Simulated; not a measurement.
**KCrO2: parallel and opposed starts**

Does KCrO2 prefer parallel or opposed moments?

Calculated with an electronic-structure code; PBEsol with U = 3.5 eV on Cr d; plane-wave spin-polarised DFT, collinear, PAW, self-consistent single point; PAW set soft_1.

## 1. The starting structure

It takes space group R-3m (No. 166, trigonal). Conventional cell: a = 3.044 Å, b = 3.044 Å, c = 17.892 Å, α = 90.00°, β = 90.00°, γ = 120.00°. Nearest to K lie 6 O at 2.63 Å. Nearest to Cr lie 6 O at 2.04 Å. Nearest to O lie 3 Cr at 2.04 Å and 3 K at 2.63 Å. Farther neighbours and most contacts between anions are not listed.

## 2. Run 1 (ferro +)

The first start has every moment pointing the same way.

The input, input.yaml:

```yaml
crystal:
  lattice:
    - [1.522125, 0.8787992785, 5.9640666667]
    - [-1.522125, 0.8787992785, 5.9640666667]
    - [0.0, -1.757598557, 5.9640666667]
  atoms:
    - { symbol: K, position: [0.0, 0.0, 0.0] }
    - { symbol: Cr, position: [0.5, 0.5, 0.5], spin: 3.0 }
    - { symbol: O, position: [0.2241, 0.2241, 0.2241] }
    - { symbol: O, position: [0.7759, 0.7759, 0.7759] }
magnetization:
  spin_polarized: true
kpoints:
  mp_grid: { grid: [10, 10, 10] }
hamiltonian:
  xc: pbesol
  hubbard:
    sites: [{ species: Cr, l: d, u_eff: 3.5 }]
    projectors: ortho-atomic
  pseudopotentials: { kind: paw, paw: { folder: soft_1 }, xc_functional: pbe }
scf:
  occupations: { method: fermi_dirac, width: 0.05 }
checkpoint:
  write: ground.run
  compress: false
  write_wavefunctions: false
  write_every: 100000
```

Started as:

```bash
> dft run input.yaml --threads 4 --pin off --max-ram 8192MiB --backend cpu --events-out ev --progress --plain --runs-dir out
```

Numbers of over 12 decimals in the logs are rounded to 6 here.

Log:

```text
basis.fft_grid_basis auto: the FFT boxes are laid along the combinations [[1, 0, -1], [0, 1, -1], [0, 0, 1]] of the cell's own vectors, 3.044, 3.044 and 6.218 Å long. The dense box has 24×24×45 points. Along the cell's own vectors, as sized, it would have 45×45×45, 3.52 times as many. Of the 12 symmetry operations that the crystal satisfies within crystal.symmetry.tolerance (time reversal apart; of a slab, those that [...]
Engine: dft, aarch64-unknown-linux-gnu
Pseudopotentials: kind: paw
Pseudopotential: K, paw, valence charge 9, recommended cutoff 420 eV (normal), soft_1/K.paw
Pseudopotential: Cr, paw, valence charge 14, recommended cutoff 420 eV (normal), soft_1/Cr.paw
Pseudopotential: O, paw, valence charge 6, recommended cutoff 420 eV (normal), soft_1/O.paw
Functional definition: PBEsol
  exchange = pbesol_x
  correlation = pbesol_c
Crystal: 4 atoms, lattice volume = 47.867 Å³
Basis set: ecut = 420 eV, 949 PW (Γ), FFT grids on a1−a3, a2−a3, a3
Bands: 23, of which v1, the nominal top of the filled ones, is band 18 counted from 1 (17 counted from 0)
Symmetry: 12 space group operations
Space group: R-3m (ITA 166), of the structure as read, at distance tolerance 3.6e-5 Å
Magnetic group: BNS 166.97 (UNI 1327), of the structure as read, at distance tolerance 3.6e-5 Å
k-points: 116 of 1000
Non-local potential: K, projectors of the file, l = 0: 3, l = 1: 2, l = 2: 2
Non-local potential: Cr, projectors of the file, l = 0: 3, l = 1: 2, l = 2: 3, l = 3: 1
Non-local potential: O, projectors of the file, l = 0: 2, l = 1: 2, l = 2: 1
PAW form: soft (Blöchl's): semilocal exchange-correlation on the pseudo side does not see the compensation charge
PAW frozen core: K, regenerated for the run's functional, and the local potential with it (the file was generated under x = pbe(κ = 0.804, μ = 0.219515), c = pbe(β = 0.066725))
PAW frozen core: Cr, regenerated for the run's functional, and the local potential with it (the file was generated under x = pbe(κ = 0.804, μ = 0.219515), c = pbe(β = 0.066725))
PAW frozen core: O, regenerated for the run's functional, and the local potential with it (the file was generated under x = pbe(κ = 0.804, μ = 0.219515), c = pbe(β = 0.066725))
PAW one-centre angular grid: K, 110 points (default); XC on 64 Gauss nodes
PAW one-centre angular grid: Cr, 590 points (default); XC on 64 Gauss nodes
PAW one-centre angular grid: O, 110 points (default); XC on 64 Gauss nodes
Initial density: superposition of atomic densities (chi_scale 0.1, normalization cell, long waves kept (reshape's long-wave potential 0.20 eV rms))
Starting moments: Σ|m| = 3 μB on 1 of 4 sites
Initial wavefunctions: pseudopotential atomic-orbital guess
Functional: x = pbesol(κ = 0.804, μ = 0.123457), c = pbesol(β = 0.046)
SCF iter   1: F=—  HF=-5987.601784 eV  |F-HF|=—  |Δ(HF+E_count)|=         —  Δρ=9.19e-2 (↑9.19e-2 ↓4.25e-2)  dr2=1.80e1  dr2_m=6.78e-1  M=2.339 μB ∫|m|=2.925 μB  β_m=0.30  ethr=3.10e-3  ⟨swp⟩=6.8  Hψ=26039  notcnv=0
preconditioner: auto → Kerker (q_TF=auto, 2.590 Å⁻¹)  [metal: Δε(μ)=0.001 eV  Ē_g=12.568 eV  σ=0.050 eV  W_gap=0.00  n_scr=16 (ndim 8)  ℏωp=26.8 eV  f_vac=0.000  D(μ)=5.64/eV (n_scr^D=74)]
spin=Collinear: Kerker preconditioning applied to the charge; magnetization (m = ρ↑ − ρ↓) channel mixes plain (no charge-response kernel on spin).
SCF iter   2: F=—  HF=-5987.030882 eV  |F-HF|=—  |Δ(HF+E_count)|=   5.71e-1  Δρ=3.61e-2 (↑3.61e-2 ↓2.79e-2)  dr2=3.01e0  dr2_m=1.65e-1  M=3.000 μB ∫|m|=3.358 μB  β_m=1.00  ethr=3.10e-3  ⟨swp⟩=2.3  Hψ=11448  notcnv=0  defer=203
preconditioner: auto → none  [insulator: Δε(μ)=0.535 eV  Ē_g=12.453 eV  σ=0.050 eV  W_gap=0.98  n_scr=16 (ndim 8)  ℏωp=26.8 eV  f_vac=0.000  D(μ)=0.01/eV (n_scr^D=0)  ε∞_Penn≈5.6]
SCF iter   3: F=—  HF=-5986.935298 eV  |F-HF|=—  |Δ(HF+E_count)|=   9.56e-2  Δρ=1.73e-2 (↑1.73e-2 ↓1.46e-2)  dr2=1.09e0  dr2_m=4.08e-3  M=3.000 μB ∫|m|=3.355 μB  β_m=0.30  ethr=3.10e-3  ⟨swp⟩=2.9  Hψ=12045  notcnv=0  defer=186
SCF iter   4: F=—  HF=-5986.933428 eV  |F-HF|=—  |Δ(HF+E_count)|=   1.87e-3  Δρ=7.21e-3 (↑7.21e-3 ↓7.13e-3)  dr2=2.48e-1  dr2_m=1.42e-3  M=3.000 μB ∫|m|=3.369 μB  β_m=1.00  ethr=3.10e-3  ⟨swp⟩=2.7  Hψ=8245  notcnv=0  defer=187
SCF iter   5: F=—  HF=-5986.948322 eV  |F-HF|=—  |Δ(HF+E_count)|=   1.49e-2  Δρ=3.76e-3 (↑3.60e-3 ↓3.76e-3)  dr2=2.37e-2  dr2_m=8.21e-5  M=3.000 μB ∫|m|=3.364 μB  β_m=1.00  ethr=7.08e-4  ⟨swp⟩=3.1  Hψ=9914  notcnv=0  defer=164
SCF iter   6: F=—  HF=-5986.995941 eV  |F-HF|=—  |Δ(HF+E_count)|=   4.76e-2  Δρ=4.61e-3 (↑4.61e-3 ↓2.64e-3)  dr2=2.05e-2  dr2_m=7.33e-4  M=3.000 μB ∫|m|=3.336 μB  β_m=0.30  ethr=6.78e-5  ⟨swp⟩=2.8  Hψ=10377  notcnv=0  defer=151
SCF iter   7: F=—  HF=-5987.017747 eV  |F-HF|=—  |Δ(HF+E_count)|=   2.18e-2  Δρ=1.39e-3 (↑1.39e-3 ↓8.80e-4)  dr2=5.35e-4  dr2_m=4.08e-4  M=3.000 μB ∫|m|=3.327 μB  β_m=0.30  ethr=5.85e-5  ⟨swp⟩=2.2  Hψ=8067  notcnv=0  defer=134
SCF iter   8: F=—  HF=-5987.030962 eV  |F-HF|=—  |Δ(HF+E_count)|=   1.32e-2  Δρ=1.33e-3 (↑7.91e-4 ↓1.33e-3)  dr2=1.66e-4  dr2_m=4.66e-4  M=3.000 μB ∫|m|=3.315 μB  β_m=0.30  ethr=1.53e-6  ⟨swp⟩=2.0  Hψ=9463  notcnv=0  defer=134
SCF iter   9: F=—  HF=-5987.038060 eV  |F-HF|=—  |Δ(HF+E_count)|=   7.10e-3  Δρ=1.33e-3 (↑1.33e-3 ↓1.00e-3)  dr2=6.73e-5  dr2_m=5.95e-4  M=3.000 μB ∫|m|=3.302 μB  β_m=0.30  ethr=4.76e-7  ⟨swp⟩=2.2  Hψ=8850  notcnv=0  defer=132
SCF iter  10: F=—  HF=-5987.042043 eV  |F-HF|=—  |Δ(HF+E_count)|=   3.98e-3  Δρ=1.29e-3 (↑1.29e-3 ↓9.85e-4)  dr2=5.08e-5  dr2_m=5.64e-4  M=3.000 μB ∫|m|=3.292 μB  β_m=0.30  ethr=1.92e-7  ⟨swp⟩=2.2  Hψ=8367  notcnv=0  defer=130
[...]
spin-set hold released at iteration 14 (site moments contracting): the magnetisation degrees of freedom join the quasi-Newton model from the next iteration; the mixer history was flushed
[...]
SCF iter  16: F=—  HF=-5987.047655 eV  |F-HF|=—  |Δ(HF+E_count)|=   5.86e-4  Δρ=9.36e-4 (↑9.36e-4 ↓2.05e-4)  dr2=6.36e-4  dr2_m=6.09e-5  M=3.000 μB ∫|m|=3.247 μB  β_m=0.65  ethr=2.61e-9  ⟨swp⟩=3.2  Hψ=11695  notcnv=0  defer=128
SCF iter  17: F=—  HF=-5987.047562 eV  |F-HF|=—  |Δ(HF+E_count)|=   9.35e-5  Δρ=1.65e-4 (↑4.33e-5 ↓1.65e-4)  dr2=1.26e-5  dr2_m=3.56e-6  M=3.000 μB ∫|m|=3.244 μB  β_m=0.79  ethr=2.61e-9  ⟨swp⟩=3.2  Hψ=12370  notcnv=0  defer=128
SCF iter  18: F=—  HF=-5987.047566 eV  |F-HF|=—  |Δ(HF+E_count)|=   4.33e-6  Δρ=2.95e-5 (↑5.36e-6 ↓2.95e-5)  dr2=3.00e-7  dr2_m=1.18e-7  M=3.000 μB ∫|m|=3.243 μB  β_m=0.90  ethr=2.61e-9  ⟨swp⟩=2.3  Hψ=9396  notcnv=0  defer=128
SCF iter  19: F=—  HF=-5987.047566 eV  |F-HF|=—  |Δ(HF+E_count)|=   1.10e-7  Δρ=1.52e-5 (↑1.52e-5 ↓7.38e-6)  dr2=1.83e-7  dr2_m=1.05e-8  M=3.000 μB ∫|m|=3.243 μB  β_m=0.69  ethr=8.58e-10  ⟨swp⟩=2.0  Hψ=8095  notcnv=0  defer=128
iter 20 met the thresholds in force, and the SCF goes on: an eigenvalue changes by 0.12 meV, over its tolerance of 0.06 meV (output.eigenvalues, Limitations)
SCF iter  20: F=-5987.047566 eV  HF=-5987.047566 eV  |F-HF|=2.18e-9  |Δ(HF+E_count)|=   6.07e-8  Δρ=3.51e-6 (↑1.93e-6 ↓3.51e-6)  dr2=4.41e-9  dr2_m=2.63e-9  M=3.000 μB ∫|m|=3.243 μB  β_m=0.75  ethr=2.86e-10  ⟨swp⟩=1.0  Hψ=14376  notcnv=0
iter 21 met the thresholds in force, and the SCF goes on: an eigenvalue changes by 0.09 meV, over its tolerance of 0.06 meV (output.eigenvalues, Limitations)
SCF iter  21: F=-5987.047566 eV  HF=-5987.047566 eV  |F-HF|=1.30e-9  |Δ(HF+E_count)|=   1.31e-9  Δρ=9.23e-7 (↑9.23e-7 ↓8.17e-7)  dr2=1.61e-9  dr2_m=2.42e-10  M=3.000 μB ∫|m|=3.243 μB  β_m=1.00  ethr=1.26e-11  ⟨swp⟩=1.0  Hψ=14619  notcnv=0
Mixer restart at iter 21: flushing history
SCF iter  22: F=-5987.047566 eV  HF=-5987.047566 eV  |F-HF|=5.37e-9  |Δ(HF+E_count)|=   1.20e-9  Δρ=1.26e-6 (↑1.26e-6 ↓8.71e-7)  dr2=5.85e-9  dr2_m=4.81e-11  M=3.000 μB ∫|m|=3.243 μB  ethr=4.60e-12  ⟨swp⟩=1.0  Hψ=14577  notcnv=0
SCF 1 converged in 22 iterations: F = -5987.047566 eV  dr2 = 5.85e-9
  greatest PAW one-centre occupation: 1.000 electrons in one spin orbital (limit 2), on the Cr atom at site 1 (counted from 0), in its partial waves of l = 0
SCF converged after 22 iterations
an eigenvalue changed by more than its tolerance at an iteration that met the thresholds in force, so the SCF went on 2 times, its first undamped step at iteration 21: the last check found none over its tolerance
Magnetization: 3.0000 μB (19.0000 up, 16.0000 down)
Absolute magnetization: 3.2445 μB (∫|ρ↑−ρ↓|, with the PAW one-centre terms)
Spin contamination: 0.0411 ħ² per cell (⟨S²⟩ above its minimum at these occupations)
Per-site moments (μB) at R_I (Å): [(0.000549285, 1.084250), (2.529043, 0.839833), (-0.044667, 0.839833), (-0.044667, 0.839833)]
Free energy (F): -5987.047566 eV
Harris-Foulkes:  -5987.047566 eV  (|F-HF|=5.37e-9)
Internal energy: -5987.047566 eV  (E = F + TS)
E sigma→0 (E₀):  -5987.047566 eV
Fermi energy:    11.443416 eV
--- Per-component energies (eV) ---
  E_band       = -288.901537
  E_kinetic    = 891.042591
  E_local      = -2940.610510  (includes V_loc(G=0)·N_el)
  E_nonlocal   = 166.608980
  E_hartree    = 1238.516116
  E_xc         = -390.405632
  E_vxc        = -493.014739  (∫ρ·V_xc dr)
  E_hubbard    = 1.868832  (on-site DFT+U / exact-exchange correction)
  E_vhub       = -3.941423  (the Hubbard potential's part of the band-sum identity)
  E_paw        = -2267.578164  (= ΣΔE_a)
  E_vpaw       = -386.024520  (= ΣTr[D̂ρ^β])
  E_aug_tail   = 0.002136  (compensation charges beyond the density's cutoff)
  E_ewald      = -2686.830376
  E_core_change = 0.338461  (= ΣΔE_core)
  E_smearing   = -0.000000  (= −TS)
  E_closure    = 0.000000  (closes the sum)
  Σ components = -5987.047566   (vs F -5987.047566, Δ=0.00e0)
Occupation matrices written to <dir>
```

It took 9.1 s on 4 threads of Arm Neoverse V1, shared host; peak memory 0.5 GiB; 32 s of CPU time.

Reading the cycles: dr2 is the Hartree energy of the density residual (eV), the measure of convergence; HF is the Harris–Foulkes estimate of the energy, which meets the free energy F at convergence.

Site moment by atom:

```
atom  site moment (μB)
  K1              0.00
 Cr2              2.53
  O3             -0.04
  O4             -0.04
```

The run ends ferromagnetic, with moments up to 2.53 μB.

## 3. Order 2, typed as antiferro q=(0,1/2,1/2) +−

Wavevectors q are in fractions of the reciprocal vectors of the first cell as typed.

Now an order with opposed moments, at the same cutoff and smearing.

To compare like with like, the orbital state of the lowest run so far is carried over.

The cell is doubled to 8 atoms to hold this order.

The input, input.yaml:

```yaml
crystal:
  lattice:
    - [1.522125, 0.8787992785, 5.9640666667]
    - [-3.04425, 1.757598557, 11.9281333334]
    - [-1.522125, -0.8787992785, 11.9281333334]
  atoms:
    - { symbol: K, position: [0.0, 0.0, 0.0] }
    - { symbol: K, position: [0.0, 0.5, 0.0] }
    - { symbol: Cr, position: [0.5, 0.0, 0.5], spin: 3.0 }
    - { symbol: Cr, position: [0.5, 0.5, 0.5], spin: -3.0 }
    - { symbol: O, position: [0.2241, 0.0, 0.2241] }
    - { symbol: O, position: [0.2241, 0.5, 0.2241] }
    - { symbol: O, position: [0.7759, 0.0, 0.7759] }
    - { symbol: O, position: [0.7759, 0.5, 0.7759] }
magnetization:
  spin_polarized: true
kpoints:
  mp_grid: { grid: [10, 5, 10] }
hamiltonian:
  xc: pbesol
  hubbard:
    occupation_matrices:
      a1_more:
        matrix:
          - [0.9897, 0.0, 0.0, 0.0, 0.0]
          - [0.0, 0.6068, 0.0, 0.0, 0.3083]
          - [0.0, 0.0, 0.6068, 0.3083, 0.0]
          - [0.0, 0.0, 0.3083, 0.7409, 0.0]
          - [0.0, 0.3083, 0.0, 0.0, 0.7409]
      a1_less:
        matrix:
          - [0.0773, 0.0, 0.0, 0.0, 0.0]
          - [0.0, 0.1679, 0.0, 0.0, -0.074]
          - [0.0, 0.0, 0.1679, -0.074, 0.0]
          - [0.0, 0.0, -0.074, 0.145, 0.0]
          - [0.0, -0.074, 0.0, 0.0, 0.145]
    sites:
      - { site: 2, l: d, u_eff: 3.5, starting_ns: [{ spin: up, occupation_matrix: a1_more }, { spin: down, occupation_matrix: a1_less }] }
      - { site: 3, l: d, u_eff: 3.5, starting_ns: [{ spin: up, occupation_matrix: a1_less }, { spin: down, occupation_matrix: a1_more }] }
    projectors: ortho-atomic
  pseudopotentials: { kind: paw, paw: { folder: soft_1 }, xc_functional: pbe }
scf:
  occupations: { method: fermi_dirac, width: 0.05 }
  lower_state_search: "off"
checkpoint:
  write: ground.run
  compress: false
  write_wavefunctions: false
  write_every: 100000
```

Log:

```text
[...]
Crystal: 8 atoms, lattice volume = 95.733 Å³
Basis set: ecut = 420 eV, 1893 PW (Γ), FFT grids on a1, a2−a3, −2a1+a3
Bands: 46, of which v1, the nominal top of the filled ones, is band 35 counted from 1 (34 counted from 0)
Symmetry: 4 space group operations
[...]
k-points: 156 of 500
[...]
Starting moments: Σ|m| = 6 μB on 2 of 8 sites
Starting magnetic order: antiferromagnet; a translation exchanges its spin sublattices: spin-degenerate at every k-point
[...]
SCF iter   1: F=—  HF=-11977.170542 eV  |F-HF|=—  |Δ(HF+E_count)|=         —  Δρ=6.44e-2 (↑6.44e-2 ↓6.44e-2)  dr2=2.49e1  dr2_m=1.13e0  M=0.000 μB ∫|m|=5.727 μB  β_m=0.30  ethr=3.10e-3  ⟨swp⟩=8.3  Hψ=31641  notcnv=0  defer=58
[...]
SCF iter   2: F=—  HF=-11975.550309 eV  |F-HF|=—  |Δ(HF+E_count)|=    1.62e0  Δρ=3.51e-2 (↑3.51e-2 ↓3.51e-2)  dr2=8.80e0  dr2_m=3.42e-1  M=0.000 μB ∫|m|=6.136 μB  β_m=1.00  ethr=3.10e-3  ⟨swp⟩=2.8  Hψ=14634  notcnv=0  defer=513
[...]
spin=Collinear: Resta preconditioning applied to the charge; magnetization (m = ρ↑ − ρ↓) channel mixes plain (no charge-response kernel on spin).
SCF iter   3: F=—  HF=-11974.634041 eV  |F-HF|=—  |Δ(HF+E_count)|=   9.16e-1  Δρ=1.33e-2 (↑1.33e-2 ↓1.33e-2)  dr2=2.29e0  dr2_m=1.71e-2  M=0.000 μB ∫|m|=6.323 μB  β_m=1.00  ethr=3.10e-3  ⟨swp⟩=3.3  Hψ=13011  notcnv=0  defer=664
[...]
SCF iter  14: F=-11974.079130 eV  HF=-11974.079130 eV  |F-HF|=1.93e-10  |Δ(HF+E_count)|=   1.28e-9  Δρ=3.27e-7 (↑3.27e-7 ↓3.27e-7)  dr2=2.66e-10  dr2_m=2.00e-11  M=0.000 μB ∫|m|=6.372 μB  ethr=2.17e-11  ⟨swp⟩=1.0  Hψ=16003  notcnv=0
SCF 1 converged in 14 iterations: F = -11974.079130 eV  dr2 = 2.66e-10
[...]
SCF converged after 14 iterations
[...]
Magnetization: 0.0000 μB (35.0000 up, 35.0000 down)
Absolute magnetization: 6.3975 μB (∫|ρ↑−ρ↓|, with the PAW one-centre terms)
[...]
Per-site moments (μB) at R_I (Å): [(-0.00245642, 1.084250), (0.00245642, 1.084250), (2.489096, 0.839833), (-2.489096, 0.839833), (0.011137, 0.839833), (-0.011137, 0.839833), (0.011137, 0.839833), (-0.011137, 0.839833)]
Free energy (F): -11974.079130 eV
[...]
Internal energy: -11974.079130 eV  (E = F + TS)
E sigma→0 (E₀):  -11974.079130 eV
Fermi energy:    11.355126 eV
[...]
--- Specified on-site occupations, and those of the state reported ---
  electrons in the specified blocks: 8.7764 specified, 8.7783 found
  site 3 (l=d) ↓: largest change of an orbital's occupation 0.0234; electrons 3.6851 specified, 3.6630 found; spectral distance 0.0178
  site 2 (l=d) ↑: largest change of an orbital's occupation 0.0234; electrons 3.6851 specified, 3.6630 found; spectral distance 0.0178
[...]
Occupation matrices written to <dir>
```

Wall time 20 s (4 threads); peak memory 1.2 GiB; 76 s of CPU time.

Site moment by atom:

```
atom  site moment (μB)
  K1              0.00
  K2              0.00
 Cr3              2.49
 Cr4             -2.49
  O5              0.01
  O6             -0.01
  O7              0.01
  O8             -0.01
```

The run ends antiferromagnetic, with moments up to 2.49 μB, 2.00 meV an atom above the first run in free energy.

## 4. Order 3, typed as antiferro q=(1/2,1/2,1/2) +−

The density is converged from the given moments; the state reached depends on that start.

To compare like with like, the orbital state of the lowest run so far is carried over.

This order needs a doubled cell of 8 atoms.

This run holds the same structure in another cell (a 6.218 → 12.435 Å, b 12.435 → 12.057 Å, α 14.2 → 14.5°, β 24.8 → 14.2°, γ 28.3 → 14.2°).

input.yaml, the sections that differ from step 3:

```yaml
crystal:
  lattice:
    - [3.04425, 1.757598557, 11.9281333334]
    - [0.0, 1.757598557, 11.9281333334]
    - [1.522125, -0.8787992785, 11.9281333334]
  atoms:
    - { symbol: K, position: [0.0, 0.0, 0.0] }
    - { symbol: K, position: [0.5, 0.0, 0.0] }
    - { symbol: Cr, position: [0.75, 0.5, 0.5], spin: 3.0 }
    - { symbol: Cr, position: [0.25, 0.5, 0.5], spin: -3.0 }
    - { symbol: O, position: [0.88795, 0.2241, 0.2241] }
    - { symbol: O, position: [0.38795, 0.2241, 0.2241] }
    - { symbol: O, position: [0.61205, 0.7759, 0.7759] }
    - { symbol: O, position: [0.11205, 0.7759, 0.7759] }
kpoints:
  mp_grid: { grid: [5, 10, 10] }
# magnetization, hamiltonian, scf, checkpoint: as in step 3
```

Log:

```text
[...]
Crystal: 8 atoms, lattice volume = 95.733 Å³
Basis set: ecut = 420 eV, 1869 PW (Γ)
Bands: 46, of which v1, the nominal top of the filled ones, is band 35 counted from 1 (34 counted from 0)
Symmetry: 12 space group operations
[...]
k-points: 58 of 500
[...]
Starting moments: Σ|m| = 6 μB on 2 of 8 sites
[...]
Free energy (F): -11974.095409 eV
[...]
Internal energy: -11974.095409 eV  (E = F + TS)
E sigma→0 (E₀):  -11974.095409 eV
Fermi energy:    11.457854 eV
[...]
--- Specified on-site occupations, and those of the state reported ---
  electrons in the specified blocks: 8.7764 specified, 8.7762 found
[...]
Occupation matrices written to <dir>
[key lines of the parts left out:]
SCF converged after 15 iterations
Magnetization: 0.0000 μB (35.0000 up, 35.0000 down)
```

Wall time 9.6 s (4 threads); peak memory 1.1 GiB.

Site moment by atom:

```
atom  site moment (μB)
  K1              0.00
  K2              0.00
 Cr3              2.53
 Cr4             -2.53
  O5              0.04
  O6             -0.04
  O7              0.04
  O8             -0.04
```

The run ends antiferromagnetic, with moments up to 2.53 μB.

## 5. Run 4 (antiferro q=(0,0,1/2) +−)

The density is converged from the given moments; the state reached depends on that start.

To compare like with like, the orbital state of the lowest run so far is carried over.

The cell is doubled to 8 atoms to hold this order.

This run holds the same structure in another cell (a 12.435 → 6.218 Å, b 12.057 → 6.218 Å, c 12.057 → 12.435 Å, α 14.5 → 28.3°, β 14.2 → 28.3°, γ 14.2 → 28.3°).

input.yaml, the sections that differ from step 4:

```yaml
crystal:
  lattice:
    - [1.522125, 0.8787992785, 5.9640666667]
    - [-1.522125, 0.8787992785, 5.9640666667]
    - [0.0, -3.515197114, 11.9281333334]
  atoms:
    - { symbol: K, position: [0.0, 0.0, 0.0] }
    - { symbol: K, position: [0.0, 0.0, 0.5] }
    - { symbol: Cr, position: [0.5, 0.5, 0.25], spin: 3.0 }
    - { symbol: Cr, position: [0.5, 0.5, 0.75], spin: -3.0 }
    - { symbol: O, position: [0.2241, 0.2241, 0.11205] }
    - { symbol: O, position: [0.2241, 0.2241, 0.61205] }
    - { symbol: O, position: [0.7759, 0.7759, 0.38795] }
    - { symbol: O, position: [0.7759, 0.7759, 0.88795] }
kpoints:
  mp_grid: { grid: [10, 10, 5] }
# magnetization, hamiltonian, scf, checkpoint: as in step 4
```

Log:

```text
[...]
Crystal: 8 atoms, lattice volume = 95.733 Å³
Basis set: ecut = 420 eV, 1883 PW (Γ), FFT grids on a1−a2, a2, −a1−a2+a3
Bands: 46, of which v1, the nominal top of the filled ones, is band 35 counted from 1 (34 counted from 0)
Symmetry: 4 space group operations
[...]
k-points: 141 of 500
[...]
Starting moments: Σ|m| = 6 μB on 2 of 8 sites
[...]
Free energy (F): -11974.079229 eV
[...]
Internal energy: -11974.079229 eV  (E = F + TS)
E sigma→0 (E₀):  -11974.079229 eV
Fermi energy:    11.368556 eV
[...]
--- Specified on-site occupations, and those of the state reported ---
  electrons in the specified blocks: 8.7764 specified, 8.7783 found
[...]
Occupation matrices written to <dir>
[key lines of the parts left out:]
SCF converged after 14 iterations
Magnetization: 0.0000 μB (35.0000 up, 35.0000 down)
```

Elapsed: 17 s, on 4 threads; peak memory 1.1 GiB.

The run ends antiferromagnetic, with moments up to 2.49 μB, 1.99 meV an atom above the first run in free energy.

(Continued in part 2 of 2.)

[Logs and program files are shortened in this print: banners, set-up blocks, solver, clock and traceback lines can be left out without a mark of their own.]

[Logs are printed without paths, hosts, clocks, repeated set-up lines and the standing remarks that a program may print on its own settings, such as how far it seeks lower states.]

[Hosts, paths, dates, database ids (printed as entryN), source tags and the programs' standing remarks are cut or masked in the printed files.]

[Where a cell is said to come from a database of computed structures, the database is the Materials Project.]
